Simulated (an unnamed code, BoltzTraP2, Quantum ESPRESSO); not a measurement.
# Quantum ESPRESSO and the unnamed code on the carriers of BN, part 3 of 4

How far can the band-edge numbers of BN be trusted? Compute them twice, with different programs.

Quantum ESPRESSO 7.5 and the unnamed code; DFT LDA, scalar-relativistic, plane waves, PseudoDojo norm-conserving pseudopotentials.

So far. Step 4 (Effective masses, Quantum ESPRESSO): The refined gap is 3.245 eV, 102 meV under the value on the ground-state mesh, which misses an extremum. Step 5 (Transport from the interpolated bands, Quantum ESPRESSO): The thermal density-of-states mass of electrons, 0.67 mₑ, agrees with 0.71 mₑ from the curvature and the valley count.

## Step 7: Zone-centre phonons and dielectric response, Quantum ESPRESSO

The response to fields and displacements at Γ gives ε∞, the Born charges and the optical modes.

This step: DFT LDA, scalar-relativistic, plane waves, PseudoDojo norm-conserving pseudopotentials (Quantum ESPRESSO 7.5).

The input, ph.in:

```
phonons
&INPUTPH
  prefix = 'x'
  outdir = './tmp'
  fildyn = 'g.dyn'
  tr2_ph = 1.0d-16
  epsil  = .true.
/
0.000000000 0.000000000 0.000000000
```

The input, scf.in:

```
&CONTROL
  calculation = 'scf'
  prefix      = 'x'
  outdir      = './tmp'
  pseudo_dir  = './pseudo'
  tprnfor     = .true.
  tstress     = .true.
/
&SYSTEM
  ibrav       = 0
  nat         = 2
  ntyp        = 2
  ecutwfc     = 84.0
  occupations = 'fixed'
  nbnd        = 6
/
&ELECTRONS
  conv_thr         = 1.0d-12
  mixing_beta      = 0.7
  electron_maxstep = 100
/
ATOMIC_SPECIES
 B      10.8100  B.upf
 N      14.0070  N.upf
CELL_PARAMETERS angstrom
     2.487321464   -0.002382553    0.002070078
    -1.238464110    2.157076971   -0.001900714
    -0.622002154   -1.079008877    3.247407109
ATOMIC_POSITIONS crystal
 B      0.002546216   0.002246162  -0.006595019
 N      0.336111181   0.668676235   0.993400019
K_POINTS automatic
 10 10 10 0 0 0
```

Launch:

```sh
> OMP_NUM_THREADS=1 mpirun -n 4 ph.x -nk 4 -in ph.in > ph.out
```

What it wrote:

```text
[banner, memory and clock lines left out]
Program PHONON v.7.5

     ./tmp/x.save/

     IMPORTANT: XC functional enforced from input :
     Exchange-correlation= PW
                           (   1   4   0   0   0   0   0)
     Any further DFT definition will be discarded
     Please, verify this is what you really want

     G-vector sticks info

     Reading collected, re-writing distributed wavefunctions in ./tmp/

     Number and degeneracy of irreps per q-point
       N         xq(1)         xq(2)         xq(3)   N irreps
       1   0.000000000   0.000000000   0.000000000       6
     No degeneracy

     Calculation of q =    0.0000000   0.0000000   0.0000000

     phonons

     bravais-lattice index     =            0
     lattice parameter (alat)  =       4.7004  a.u.
     unit-cell volume          =     117.5176 (a.u.)^3
     number of atoms/cell      =            2
     number of atomic types    =            2
     kinetic-energy cut-off    =      84.0000  Ry
     charge density cut-off    =     336.0000  Ry
     convergence threshold     =      1.0E-16
     beta                      =       0.7000
     number of iterations used =            4
     Exchange-correlation= PW
                           (   1   4   0   0   0   0   0)

     celldm(1)=    4.70036  celldm(2)=    0.00000  celldm(3)=    0.00000
     celldm(4)=    0.00000  celldm(5)=    0.00000  celldm(6)=    0.00000

     crystal axes: (cart. coord. in units of alat)
               a(1) = (  1.0000 -0.0010  0.0008 )
               a(2) = ( -0.4979  0.8672 -0.0008 )
               a(3) = ( -0.2501 -0.4338  1.3056 )

     reciprocal axes: (cart. coord. in units 2 pi/alat)
               b(1) = (  1.0002  0.5746  0.3825 )
               b(2) = (  0.0008  1.1539  0.3836 )
               b(3) = ( -0.0006  0.0003  0.7659 )

     Atoms inside the unit cell:

     Cartesian axes

     site n.  atom      mass           positions (alat units)
        1  B      10.8100   tau(    1) = (    0.00308    0.00481   -0.00861  )
        2  N      14.0070   tau(    2) = (   -0.24525    0.14863    1.29673  )

     Computing dynamical matrix for
                    q = (   0.0000000   0.0000000   0.0000000 )

      2 Sym.Ops. (with q -> -q+G )

     G cutoff =  188.0363  (  12245 G-vectors)     FFT grid: ( 27, 27, 40)
     number of k points=   504

     PseudoPot. # 1 for B  read from file:
     ./pseudo/B.upf
     Pseudo is Norm-conserving + core correction, Zval =  3.0
     Using radial grid of 1498 points,  4 beta functions with:
                l(1) =   0
                l(2) =   0
                l(3) =   1
                l(4) =   1

     PseudoPot. # 2 for N  read from file:
     ./pseudo/N.upf
     Pseudo is Norm-conserving + core correction, Zval =  5.0
     Using radial grid of 1058 points,  4 beta functions with:
                l(1) =   0
                l(2) =   0
                l(3) =   1
                l(4) =   1

     Mode symmetry, C_1 (1)     point group:

     Electric field:
     Dielectric constant
     Born effective charges as d Force / d E

     Atomic displacements:
     There are    6 irreducible representations

     Representation     1      1 modes -  To be done

     Representation     2      1 modes -  To be done

     Representation     3      1 modes -  To be done

     Representation     4      1 modes -  To be done

     Representation     5      1 modes -  To be done

     Representation     6      1 modes -  To be done

     Alpha used in Ewald sum =   2.8000

     Electric Fields Calculation

      thresh= 1.000E-02 alpha_mix =  0.700 |ddv_scf|^2 =  2.575E-07

      thresh= 5.074E-05 alpha_mix =  0.700 |ddv_scf|^2 =  9.791E-09

      thresh= 9.895E-06 alpha_mix =  0.700 |ddv_scf|^2 =  9.387E-11

      thresh= 9.689E-07 alpha_mix =  0.700 |ddv_scf|^2 =  4.354E-12

      thresh= 2.087E-07 alpha_mix =  0.700 |ddv_scf|^2 =  8.928E-13

      thresh= 9.449E-08 alpha_mix =  0.700 |ddv_scf|^2 =  1.489E-14

      thresh= 1.220E-08 alpha_mix =  0.700 |ddv_scf|^2 =  1.271E-16

      thresh= 1.128E-09 alpha_mix =  0.700 |ddv_scf|^2 =  7.379E-19

     End of electric fields calculation

          Dielectric constant in cartesian axis

          (       4.892179977      -0.014845986       0.001461926 )
          (      -0.014845986       4.875170672      -0.000681682 )
          (       0.001461928      -0.000681680       2.759141298 )

          Effective charges (d Force / dE) in cartesian axis without acoustic sum rule applied (asr)

           atom    1  B     Mean Z*:        2.03830
      Ex  (        2.68275        0.00244        0.00157 )
      Ey  (        0.00244        2.68555       -0.00076 )
      Ez  (        0.00160       -0.00077        0.74659 )
           atom    2  N     Mean Z*:       -2.03826
      Ex  (       -2.68281       -0.00241       -0.00157 )
      Ey  (       -0.00241       -2.68558        0.00076 )
      Ez  (       -0.00160        0.00077       -0.74639 )

          Effective charges Sum: Mean:        0.00004
             -0.00006        0.00003       -0.00000
              0.00003       -0.00003        0.00000
             -0.00000        0.00000        0.00020

          Effective charges (d Force / dE) in cartesian axis with asr applied:
           atom    1  B     Mean Z*:        2.03828
      E*x (        2.68278        0.00243        0.00157 )
      E*y (        0.00243        2.68556       -0.00076 )
      E*z (        0.00160       -0.00077        0.74649 )
           atom    2  N     Mean Z*:       -2.03828
      E*x (       -2.68278       -0.00243       -0.00157 )
      E*y (       -0.00243       -2.68556        0.00076 )
      E*z (       -0.00160        0.00077       -0.74649 )

     Representation #   1 mode #   1

     Self-consistent Calculation

      thresh= 1.000E-02 alpha_mix =  0.700 |ddv_scf|^2 =  2.518E-07

      thresh= 5.018E-05 alpha_mix =  0.700 |ddv_scf|^2 =  3.010E-09

      thresh= 5.487E-06 alpha_mix =  0.700 |ddv_scf|^2 =  1.133E-10

      thresh= 1.064E-06 alpha_mix =  0.700 |ddv_scf|^2 =  2.206E-12

      thresh= 1.485E-07 alpha_mix =  0.700 |ddv_scf|^2 =  2.077E-14

      thresh= 1.441E-08 alpha_mix =  0.700 |ddv_scf|^2 =  3.124E-15

      thresh= 5.589E-09 alpha_mix =  0.700 |ddv_scf|^2 =  9.424E-17

     End of self-consistent calculation

     Convergence has been achieved

     Representation #   2 mode #   2

     Self-consistent Calculation

      thresh= 1.000E-02 alpha_mix =  0.700 |ddv_scf|^2 =  2.499E-07

[...]
End of self-consistent calculation

     Convergence has been achieved

     Representation #   3 mode #   3

     Self-consistent Calculation

[...]
End of self-consistent calculation

     Convergence has been achieved

     Representation #   4 mode #   4

     Self-consistent Calculation

[...]
End of self-consistent calculation

     Convergence has been achieved

     Representation #   5 mode #   5

     Self-consistent Calculation

[...]
End of self-consistent calculation

     Convergence has been achieved

     Representation #   6 mode #   6

     Self-consistent Calculation

      thresh= 1.000E-02 alpha_mix =  0.700 |ddv_scf|^2 =  2.497E-05

      thresh= 4.997E-04 alpha_mix =  0.700 |ddv_scf|^2 =  1.279E-06

      thresh= 1.131E-04 alpha_mix =  0.700 |ddv_scf|^2 =  1.792E-09

      thresh= 4.233E-06 alpha_mix =  0.700 |ddv_scf|^2 =  3.861E-12

      thresh= 1.965E-07 alpha_mix =  0.700 |ddv_scf|^2 =  1.703E-13

      thresh= 4.127E-08 alpha_mix =  0.700 |ddv_scf|^2 =  3.439E-15

      thresh= 5.864E-09 alpha_mix =  0.700 |ddv_scf|^2 =  7.414E-16

      thresh= 2.723E-09 alpha_mix =  0.700 |ddv_scf|^2 =  2.122E-18

     End of self-consistent calculation

     Convergence has been achieved

     Number of q in the star =    1
     List of q in the star:
          1   0.000000000   0.000000000   0.000000000

          Dielectric constant in cartesian axis

          (       4.892179977      -0.014845986       0.001461926 )
          (      -0.014845986       4.875170672      -0.000681682 )
          (       0.001461928      -0.000681680       2.759141298 )

          Effective charges (d Force / dE) in cartesian axis without acoustic sum rule applied (asr)

           atom    1  B     Mean Z*:        2.03830
      Ex  (        2.68275        0.00244        0.00157 )
      Ey  (        0.00244        2.68555       -0.00076 )
      Ez  (        0.00160       -0.00077        0.74659 )
           atom    2  N     Mean Z*:       -2.03826
      Ex  (       -2.68281       -0.00241       -0.00157 )
      Ey  (       -0.00241       -2.68558        0.00076 )
      Ez  (       -0.00160        0.00077       -0.74639 )

          Effective charges Sum: Mean:        0.00004
             -0.00006        0.00003       -0.00000
              0.00003       -0.00003        0.00000
             -0.00000        0.00000        0.00020

          Effective charges (d Force / dE) in cartesian axis with asr applied:
           atom    1  B     Mean Z*:        2.03828
      E*x (        2.68278        0.00243        0.00157 )
      E*y (        0.00243        2.68556       -0.00076 )
      E*z (        0.00160       -0.00077        0.74649 )
           atom    2  N     Mean Z*:       -2.03828
      E*x (       -2.68278       -0.00243       -0.00157 )
      E*y (       -0.00243       -2.68556        0.00076 )
      E*z (       -0.00160        0.00077       -0.74649 )

     Diagonalizing the dynamical matrix

     q = (    0.000000000   0.000000000   0.000000000 )

 **************************************************************************
     freq (    1) =      -0.064543 [THz] =      -2.152929 [cm-1]
     freq (    2) =      -0.044788 [THz] =      -1.493965 [cm-1]
     freq (    3) =      -0.040434 [THz] =      -1.348747 [cm-1]
     freq (    4) =      22.968201 [THz] =     766.136716 [cm-1]
     freq (    5) =      41.619556 [THz] =    1388.278960 [cm-1]
     freq (    6) =      41.638799 [THz] =    1388.920831 [cm-1]
 **************************************************************************

     Mode symmetry, C_1 (1)     point group:

     freq (   1-   1) =         -2.2  [cm-1]   --> A               I+R
     freq (   2-   2) =         -1.5  [cm-1]   --> A               I+R
     freq (   3-   3) =         -1.3  [cm-1]   --> A               I+R
     freq (   4-   4) =        766.1  [cm-1]   --> A               I+R
     freq (   5-   5) =       1388.3  [cm-1]   --> A               I+R
     freq (   6-   6) =       1388.9  [cm-1]   --> A               I+R
```

Numbers from this step:

- Γ frequencies: -2.15, -1.49, -1.35, 766.1, 1388, 1389 cm⁻¹ (negative: imaginary), no sum rule, no LO-TO term
- Γ symmetry: A I+R, A I+R, A I+R, A I+R, A I+R, A I+R

ε∞:

```
 4.89 -0.01  0.00
-0.01  4.88  0.00
 0.00  0.00  2.76
```

Born charge (rows field, columns displacement), before the sum rule (e), principal values of the symmetric part by kind of site:

```tsv
atom	atoms with these values	low	middle	high	mean
B1	1	0.75	2.68	2.69	2.04
N2	1	-2.69	-2.68	-0.75	-2.04
```

In full for N2:

```
-2.68  0.00  0.00
 0.00 -2.69  0.00
 0.00  0.00 -0.75
```

Normalised displacements of the dynamical-matrix file; no sum rule. The modes at Γ (shares of kinetic energy by element, %):

```tsv
mode	frequency (cm⁻¹)	symmetry	B %	N %
1	-2.2	A I+R	44	56
2	-1.5	A I+R	44	56
3	-1.3	A I+R	44	56
4	766.1	A I+R	56	44
5	1388.3	A I+R	56	44
6	1388.9	A I+R	56	44
```

Displacements in mode 4 (766.1 cm⁻¹), the largest set to 1:
```
B1   0.00  0.00  1.00
N2   0.00  0.00 -0.77
```

Displacements in mode 5 (1388.3 cm⁻¹), the largest set to 1:
```
B1   1.00 -0.58  0.00
N2  -0.77  0.45  0.00
```

The principal values of the ε∞ are 2.76, 4.87 and 4.90. Mean Born charge (rows field, columns displacement), before the sum rule: B1 2.04, N2 -2.04 e.

## Step 8: Modes, infrared intensities and the static constant, Quantum ESPRESSO

The dynamical matrix is diagonalised with the sum rule, and the modes' dipoles give the ionic part of the static constant.

The input, dynmat.in:

```
&INPUT
  fildyn = 'g.dyn'
  asr    = 'simple'
  fileig = 'dynmat.eig'
  lperm  = .true.
/
```

Launch:

```sh
> dynmat.x -in dynmat.in > dynmat.out
```

What it wrote:

```text
[banner, memory and clock lines left out]
Program DYNMAT v.7.5

     Reading Dynamical Matrix from file g.dyn
     ...Force constants read
     ...epsilon and Z* read
     A direction for q was not specified:TO-LO splitting will be absent
     Max |d(i,j)-d*(j,i)| =  0.000002
     Max |d(i,j)-d*(j,i)|/|d(i,j)|:   0.3280%

     Polarizability (A^3 units)
     multiply by 0.485791 for Clausius-Mossotti correction
         5.393732   -0.020573    0.002026
        -0.020573    5.370161   -0.000945
         0.002026   -0.000945    2.437795

     IR activities are in (D/A)^2/amu units

# mode   [cm-1]    [THz]      IR
    1     -0.00   -0.0000    0.0000
    2     -0.00   -0.0000    0.0000
    3     -0.00   -0.0000    0.0000
    4    766.14   22.9683    2.1072
    5   1388.28   41.6196   27.1871
    6   1388.92   41.6388   27.3006

Electronic dielectric permittivity tensor (relative, adimensional)
         4.892180   -0.014846    0.001462
        -0.014846    4.875171   -0.000682
         0.001462   -0.000682    2.759141

 ... with zone-center polar mode contributions
         6.621239   -0.012411    0.002501
        -0.012411    6.607019   -0.001182
         0.002501   -0.001182    3.198815
```

This step gave:

```
frequencies : 0, 0, 0, 766.1, 1388, 1389 cm⁻¹
```

Unit eigenvectors of the mass-weighted matrix after the sum rule; no LO-TO term. The modes at Γ (shares of kinetic energy by element, %):

```tsv
mode	frequency (cm⁻¹)	symmetry	B %	N %
1	0.0	A I+R	44	56
2	0.0	A I+R	44	56
3	0.0	A I+R	44	56
4	766.1	A I+R	56	44
5	1388.3	A I+R	56	44
6	1388.9	A I+R	56	44
```

Each mode apart, no LO-TO term. Lines of the infrared spectrum (strongest = 100):

```tsv
position (cm⁻¹)	label	IR intensity, relative
766	A I+R	7.7
1388	A I+R	100
1389	A I+R	100
```

ε₀ (ions relaxed, fixed cell):

```
 6.62 -0.01  0.00
-0.01  6.61  0.00
 0.00  0.00  3.20
```

The highest mode in this list at Γ, 1388.9 cm⁻¹, has its largest share on B (56 % of the kinetic energy). The strongest infrared line lies at 1389 cm⁻¹ (A I+R), followed by 1388 (A I+R) and 766 (A I+R).

## Step 9: Bands over the whole zone, the unnamed code

This step: DFT LDA, scalar-relativistic, plane waves, PseudoDojo norm-conserving pseudopotentials (unnamed code).

The input, input.yaml:

```yaml
crystal:
  lattice:
    - [2.4873214636, -0.0023825532, 0.0020700778]
    - [-1.23846411, 2.1570769714, -0.0019007142]
    - [-0.6220021541, -1.0790088775, 3.2474071092]
  atoms:
    - { symbol: B, position: [0.002546216, 0.002246162, -0.006595019] }
    - { symbol: "N", position: [0.336111181, 0.668676235, 0.993400019] }
kpoints:
  mp_grid: { grid: [10, 10, 10] }
  band_path:
    path:
      - [[0.0, 0.0, 0.0], [0.37016831, 0.37016831, -0.37016831]]
      - [[-0.37016831, 0.62983169, -0.62983169], [-0.5, 0.5, -0.5], [0.0, 0.0, 0.0], [-0.5, 0.5, 0.0], [-0.29685644, 0.70314356, -0.20314356]]
      - [[0.29685644, 0.29685644, 0.20314356], [0.0, 0.0, 0.5], [0.0, 0.0, 0.0]]
      - [[0.0, 0.5, 0.0], [0.0, 0.0, 0.0], [0.0, 0.5, -0.5]]
    npoints: 8
hamiltonian:
  xc: lda
  pseudopotentials: { kind: nc, accuracy: standard }
scf:
  occupations: { method: gaussian, width: 0.01 }
  n_extra_bands: 8
output:
  eigenvalues: true
  boltztrap: { nscf_kmesh: [8, 8, 8] }
basis:
  ecutwfc: 1142.88
checkpoint:
  read: start.run
  write: ck
  compress: false
  write_wavefunctions: false
  write_every: 100000
```

Launch:

```sh
> dft run input.yaml --threads 4 --pin off --max-ram 9216MiB --backend cpu --events-out ev --progress --plain --runs-dir out
```

What it wrote:

```text
scf.n_extra_bands = 8 over 4 filled bands (N_el = 8.0): the run solves 12 bands
Engine: dft, aarch64-unknown-linux-gnu
Pseudopotentials: kind: nc
Pseudopotential: B, nc, valence charge 3, recommended cutoff 1034.032677 eV (normal), B.nc.paw (PseudoDojo's, or run here from an input of PseudoDojo's; its table is named by hamiltonian.pseudopotentials.accuracy)
[...]
Σ components = -365.209961   (vs F -365.209961, Δ=0.00e0)
--- Band table (eV; the first three rows and the last of 282) ---
  k-point 0: bands = [-12.9238, 0.7007, 3.4944, 3.4983, 9.9123, 16.5210, 16.6456, 18.0217, ... 4 higher]
  k-point 1: bands = [-12.8911, 0.4053, 3.4936, 3.4960, 10.4111, 16.5253, 16.6264, 18.0113, ... 4 higher]
  k-point 2: bands = [-12.8035, -0.2781, 3.4813, 3.5000, 11.6704, 16.5369, 16.5768, 17.9724, ... 4 higher]
  k-point 281: bands = [-9.4518, -3.9545, 0.5600, 3.1579, 8.3327, 14.9794, 19.6798, 24.1572, ... 4 higher]
[key lines of the parts left out:]
SCF converged after 2 iterations
Free energy (F): -365.209961 eV
Fermi energy:    6.659048 eV
```

Wall time 5.1 s (4 threads); peak memory 0.46 GiB.

This step gave:

- free energy: -365.2100 eV
- energy per atom: -182.6050 eV
- direct gap on the ground-state mesh: 4.580 eV

The electronic bands at the labelled points (eV, zero at the Fermi level of the run; v1 is the highest filled band, c1 the lowest empty one):

```tsv
point	v2	v1	c1	c2
Γ	-3.17	-3.16	3.25	9.86
halfway	-6.19	-3.69	5.83	6.29
C	-8.54	-2.52	2.17	10.68
jump to C2	-8.54	-2.52	2.17	10.68
halfway	-6.96	-3.23	1.84	9.61
Y2	-6.10	-3.50	1.67	8.32
halfway	-5.68	-4.85	6.28	8.51
Γ	-3.17	-3.16	3.25	9.86
halfway	-4.81	-4.49	5.10	8.23
M2	-6.02	-2.04	4.37	7.84
halfway	-7.80	-1.67	3.85	9.90
D	-8.71	-2.38	3.40	11.20
jump to D2	-8.71	-2.38	3.40	11.20
halfway	-6.59	-5.39	7.00	10.25
A	-3.21	-3.15	8.42	9.79
halfway	-3.19	-3.16	5.78	9.88
Γ	-3.17	-3.16	3.25	9.86
jump to L2	-6.03	-2.81	2.72	8.35
halfway	-4.89	-4.82	5.50	7.82
Γ	-3.17	-3.16	3.25	9.86
halfway	-4.89	-4.82	5.50	7.82
V2	-6.03	-2.81	2.73	8.35
```

The electronic bands as a text plot (rows in eV, shown from -9.0 to 6.3 only; labels by their first letter):

```
    6.0 |    +          ++      ++        +
    5.3 |   +          +       +                     ++      ++
    4.7 |                 +       +      +       +     +    +
    4.1 |  +  +               +    +++  +           +   +  +   +
    3.4 |++           +    +++        ++          ++     ++     +
    2.8 |      +
    2.2 |       +++  +
    1.5 |          ++
    0.9 |
    0.2 |
   -0.4 |
   -1.0 |
   -1.7 |                           ***
   -2.3 |      ***                **   *
   -2.9 |*    *   *         *    *            ******            *
   -3.6 | *  *     ***    ** ** *       *   **      *   ****   *
   -4.2 |  *             **   **            *        * **  ** *
   -4.8 |  **         * *      *         *            *      *
   -5.5 |             ****      **        **        ** *    * **
   -6.1 |    *      **            **      *        *            *
   -6.8 |          *                *      *
   -7.4 |     *   *                      *
   -8.0 |      *                     *  *
   -8.7 |       **                    **
         Γ      C|C Y       Γ      M  D|D     A   Γ|L     Γ     V
```

On this path the gap is indirect, 3.25 eV, with the valence top between M2 and D and the conduction bottom at Y2. The least direct gap is 4.45 eV.

(Continued in part 4 of 4.)

[Launcher and loader lines and one remark on files are left out of these logs.]

[Logs are printed without paths, hosts, clocks, repeated set-up lines and the standing remarks that a program may print on its own settings, such as how far it seeks lower states.]

[Hosts, paths, dates, database ids (printed as entryN), source tags and the programs' standing remarks are cut or masked in the printed files.]
